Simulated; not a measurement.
# Sharvin conductance of Au (Fm-3m), part 3 of 3

Aim: how many channels does Au (Fm-3m) offer at the Fermi level, and how does that depend on direction?

unnamed code; plane-wave DFT, PBE, fully relativistic PAW files, spin-orbit coupling; ballistic transport by layer matching (Landauer), zero bias.

So far, lead conductance per cell (G₀): step 3 (current along the normal of (100)) 0.952.

## 6. Current along the normal of (110), with changed settings

The run is repeated with changed settings as a check of sensitivity.

This step: plane-wave DFT, PBE, fully relativistic PAW files, spin-orbit coupling; ballistic transport by layer matching (Landauer), zero bias; changed: scf.lower_state_search = "standard", basis.ecutwfc = "400 eV", hamiltonian.dispersion = "d3bjatm".

System of this step: Au. Symmetry: Fm-3m, No. 225, cubic system. Conventional cell: a = 4.070 Å, b = 4.070 Å, c = 4.070 Å, α = 90.00°, β = 90.00°, γ = 90.00°. Nearest to Au lie 12 Au at 2.88 Å. built on the (1 1 0) plane.

input.yaml reads:

```yaml
crystal:
  lattice:
    - [2.8779245994, 0.0, 0.0]
    - [0.0, 4.07, 0.0]
    - [0.0, 0.0, 2.8779245994]
  atoms:
    - { symbol: Au, position: [0.0, 0.0, 0.0] }
    - { symbol: Au, position: [0.5, 0.5, 0.5] }
hamiltonian:
  xc: pbe
  pseudopotentials: { kind: paw_fr }
  dispersion: d3bjatm
scf:
  occupations: { method: methfessel_paxton, width: 0.1 }
  lower_state_search: standard
magnetization:
  noncollinear: true
  spin_orbit: true
kpoints:
  mp_grid: { grid: [14, 10, 14] }
output:
  transmission:
    leads: [[0, 0]]
    kmesh: [26, 18]
    e_range: [-0.27, 0.27]
    de: 0.036
basis:
  ecutwfc: "400 eV"
```

Run with:

```bash
dft run input.yaml --threads 2 --pin off --max-ram 4096MiB --backend cpu --events-out ev --progress --plain --runs-dir out
```

Numbers of over 12 decimals in the logs are rounded to 6 here.

The program printed:

```text
Warning: basis.ecutwfc = 400 eV is below the records' recommended 420 eV, and the density's cutoff is lower with it unless basis.ecutrho_ratio is high enough to keep the records' density cutoff: compare with a run at a higher cutoff
[...]
Crystal: 2 atoms, lattice volume = 33.710 Å³
Basis set: ecut = 400 eV, 633 PW (Γ)
Bands: 46, of which v1, the nominal top of the filled ones, is band 38 counted from 1 (37 counted from 0)
Symmetry: 32 space group operations + 32 with time reversal
[...]
k-points: 216 of 1960
Projection manifold: j_resolved (fully-relativistic pseudo-atomic orbitals)
[...]
SCF iter   1: F=—  HF=-26375.270540 eV  |F-HF|=—  |Δ(HF+E_count)|=         —  Δρ=6.92e-2  dr2=1.76e0  dr2_m=0.00e0 (ungated)  ethr=3.10e-3  |M|=0.00e0 ∫|m|=0.00e0 μB  |m|>n=0.0e0 m-floor=0.0e0 τ_xc=0.0e0  β_m=0.30  ⟨swp⟩=7.0  Hψ=21644  notcnv=0  defer=84
[...]
SCF iter   8: F=-26374.731707 eV  HF=-26374.731707 eV  |F-HF|=6.58e-10  |Δ(HF+E_count)|=   3.03e-8  S|Δr|=    0.00e0  Δρ=3.89e-6  dr2=3.56e-9  dr2_m=0.00e0 (ungated)  ethr=2.63e-10  |M|=0.00e0 ∫|m|=0.00e0 μB  |m|>n=0.0e0 m-floor=0.0e0 τ_xc=0.0e0  ⟨swp⟩=7.6  Hψ=14151  notcnv=0
SCF 1 converged in 8 iterations: F = -26374.731707 eV  dr2 = 3.56e-9
[...]
transmission: 56 of 560 steps passed
transmission: 112 of 560 steps passed
[...]
transmission: 560 of 560 steps passed
SCF converged after 8 iterations
[...]
Magnetization: |M| = 0.0000 μB,  M = (+0.0000, +0.0000, +0.0000) μB
Absolute magnetization: 0.0000 μB (∫|m|)
  site 0: m = (+0.0000, +0.0000, +0.0000) μB, |m| = 0.0000 μB  (R = 1.19 Å)
  site 1: m = (+0.0000, +0.0000, +0.0000) μB, |m| = 0.0000 μB  (R = 1.19 Å)
Free energy (F): -26374.731707 eV
[...]
Internal energy: -26374.731330 eV  (E = F + TS)
E sigma→0 (E₀):  -26374.731613 eV
Entropy (-TS):   -0.000377 eV (-0.189 meV/atom)
Fermi energy:    21.080536 eV
[...]
--- Band table (eV; the first three rows and the last of 216) ---
  k-point 0: bands = [... 34 lower, 18.9562, 18.9562, 19.9790, 19.9790, 21.7244, 21.7244, 26.8908, 26.8908, ... 4 higher]
  k-point 1: bands = [... 34 lower, 18.7780, 18.7780, 19.7680, 19.7680, 22.2745, 22.2745, 26.7498, 26.7498, ... 4 higher]
  k-point 2: bands = [... 34 lower, 18.5224, 18.5224, 19.4869, 19.4869, 23.3992, 23.3992, 26.2934, 26.2934, ... 4 higher]
  k-point 215: bands = [... 34 lower, 19.4037, 19.4037, 25.7630, 25.7630, 25.7630, 25.7630, 26.5614, 26.5614, ... 4 higher]
--- Transmission ---
  basis      : 101 plane waves across, 4 finite elements along
  points     : 140, standing for a mesh of 26 x 18
[...]
crystal 0  : Au2, at the sites [0, 0], period 2.8779 Å: whole cells are its period
[...]
filled         : 17.8 meV over the level at which it is neutral
    channels       : 2.782051e0 of both spins
[...]
slowest decay  : 0.0925 /Å at (0.0769, 0.4444)
```

Run time: 2.8 min. Hardware: 2 threads of AMD EPYC 9R45, shared host; peak memory 0.72 GiB; 5.6 min of CPU time.

This step gave:

| Quantity | Value |
| --- | --- |
| free energy | -26374.7317 eV |
| energy at zero smearing | -26374.7316 eV |
| Fermi energy | 21.08 eV |
| cell area | 11.71 Å² |
| ballistic conductance of the lead | 9.22e14 S/m² |
| estimated errors of the lead's conductance | 0, 5.3, 0.3 % (band edges, k-mesh, distance from neutral) |
| lead conductance per cell | 1.393 G₀ |

Both spins together. Open channels, zone mean, lead against energy, zero at the Fermi level:

```
energy (eV)  open channels, zone mean, lead
     -0.270                            2.74
     -0.234                            2.74
     -0.198                            2.74
     -0.162                            2.76
     -0.126                            2.75
     -0.090                            2.75
     -0.054                            2.76
     -0.018                            2.76
      0.018                            2.78
      0.054                            2.85
      0.090                            2.83
      0.126                            2.83
      0.162                            2.82
      0.198                            2.80
      0.234                            2.82
      0.270                            2.82
```

Open channels over k1 and k2. At -0.0180 eV from the Fermi level (the log's summary may quote the solved energy on the other side of it), spin spinor.

Values, 12 rows by 16 columns, each cell a mean:
```
4.00 3.49 3.69 4.00 4.00 4.00 3.38 1.33 1.33 1.74 4.00 4.00 4.00 4.00 3.44 3.74
3.49 2.15 2.36 2.67 3.59 4.00 4.00 4.00 4.00 4.00 4.00 4.00 3.08 2.67 2.10 2.41
3.23 2.00 2.00 2.00 2.10 3.33 3.90 4.00 4.00 4.00 3.64 2.92 2.00 2.00 2.00 2.00
3.23 2.00 2.00 2.00 2.00 2.00 2.87 4.00 4.00 3.79 2.31 2.00 2.00 2.00 2.00 2.00
3.23 2.00 2.00 2.00 2.00 2.00 2.00 2.00 2.82 2.00 2.00 2.00 2.00 2.00 2.00 2.00
3.23 2.00 2.00 2.00 2.00 2.00 2.00 2.00 2.00 2.00 2.00 2.00 2.00 2.00 2.00 2.00
3.23 2.00 2.00 2.00 2.00 2.00 2.00 2.00 2.41 2.00 2.00 2.00 2.00 2.00 2.00 2.00
3.23 2.00 2.00 2.00 2.00 2.00 2.31 3.33 3.74 3.13 2.00 2.00 2.00 2.00 2.00 2.00
3.23 2.00 2.00 2.00 2.05 2.67 3.79 4.00 4.00 4.00 3.28 2.46 2.00 2.00 2.00 2.00
3.23 2.00 2.00 2.00 2.97 4.00 4.00 4.00 4.00 4.00 4.00 3.79 2.41 2.00 2.00 2.00
4.00 2.97 3.38 4.00 4.00 4.00 3.69 2.67 2.67 2.87 4.00 4.00 4.00 4.00 2.87 3.49
4.00 4.00 4.00 4.00 4.00 4.00 3.08 0.00 0.00 0.62 4.00 4.00 4.00 4.00 4.00 4.00
```
Columns: k1 (b1) from -0.5 to 0.462; rows upwards: k2 (b2) from -0.5 to 0.444.

Spin spinor, k parallel (0, 0); listed up to 1.5 Å⁻¹. Im kz of the slowest decaying states against energy, zero at the Fermi level:

```
energy (eV)  decay 1 (Å⁻¹)  decay 2 (Å⁻¹)  decay 3 (Å⁻¹)  decay 4 (Å⁻¹)
     -0.270          0.142          0.506          0.550          0.808
     -0.234          0.141          0.510          0.551          0.810
     -0.198          0.140          0.513          0.551          0.812
     -0.162          0.139          0.517          0.551          0.814
     -0.126          0.138          0.521          0.552          0.816
     -0.090          0.136          0.524          0.552          0.818
     -0.054          0.134          0.527          0.552          0.820
     -0.018          0.132          0.531          0.553          0.822
      0.018          0.130          0.534          0.553          0.824
      0.054          0.128          0.537          0.553          0.826
      0.090          0.125          0.540          0.554          0.828
      0.126          0.122          0.543          0.554          0.830
      0.162          0.119          0.545          0.554          0.831
      0.198          0.116          0.548          0.554          0.833
      0.234          0.112          0.551          0.554          0.835
      0.270          0.108          0.553          0.555          0.836
```

Slowest decay crystal 0 over k1 and k2. At -0.0180 eV from the Fermi level (the log's summary may quote the solved energy on the other side of it), spin spinor.

Ten even steps from '_' (0.000) to '@' (0.229):
```
______________________--######--____________________
____________________________________________________
____________________________________________________
____________________________________________________
____________________________________________________
____________________________________________________
____________________________________________________
____________________________________________________
____________________________________________________
____________________________________________________
____________________________________________________
____________________________________________________
____________________________________________________
____________________________________________________
____________________________________________________
____________________________________________________
______________________--######--____________________
______________________**@@@@@@**____________________
```
Columns: k1 (b1) from -0.5 to 0.462; rows upwards: k2 (b2) from -0.5 to 0.444.

The ballistic conductance of the lead is unchanged within 0.05 %.

## 7. Current along the normal of (110), with changed settings (run 2)

A repeat with a deliberate mistake in the input, to see how the program answers it.

This step: plane-wave DFT, PBE, fully relativistic PAW files, spin-orbit coupling; ballistic transport by layer matching (Landauer), zero bias; changed: output.transmission.e_range = [1, -1], scf.max_iter = 80.

input.yaml, the sections that differ from step 6:

```yaml
hamiltonian:
  xc: pbe
  pseudopotentials: { kind: paw_fr }
scf:
  occupations: { method: methfessel_paxton, width: 0.1 }
  max_iter: 80
output:
  transmission: { leads: [[0, 0]], kmesh: [26, 18], e_range: [1, -1], de: 0.036 }
# crystal, magnetization, kpoints: as in step 6
# basis: removed
```

The program printed:

```text
Error: invalid value for `output.transmission.e_range`: [1, -1] eV must be finite with min < max
```

Wall time 0.06 s (2 threads); peak memory 0.1 GiB.

The input was rejected at the start.

The program's message: “Error: invalid value for `output.transmission.e_range`: [1, -1] eV must be finite with min < max”

The change that led to it: output.transmission.e_range = [1, -1].

## 8. Summary of results

* Sharvin conductance along the normal of (100): 8.9e14 S/m²
* Sharvin conductance along the normal of (110): 9.2e14 S/m²
* Sharvin conductance along the normal of (111): 8.5e14 S/m²

Au (Fm-3m) conducts ballistically at 0.85 to 0.92×10¹⁵ S/m², near copper's free-electron value, G0 k_F²/4π = 1.14×10¹⁵ S/m² for k_F = 1.36 Å⁻¹. The mean over these directions is 0.89×10¹⁵ S/m²; for a spherical Fermi surface 3/(4 G/A) would give ρλ = 8.4×10⁻¹⁶ Ω m², and narrow wires want a small ρλ. The best direction conducts 7.9 % more than the worst; with an error estimate of up to 5.3 % on each value, that isn't resolved. A ballistic conductance counts channels; it says nothing of how often electrons scatter.

[Logs are printed without paths, hosts, clocks, repeated set-up lines and the standing remarks that a program may print on its own settings, such as how far it seeks lower states.]

[Hosts, paths, dates, database ids (printed as entryN), source tags and the programs' standing remarks are cut or masked in the printed files.]
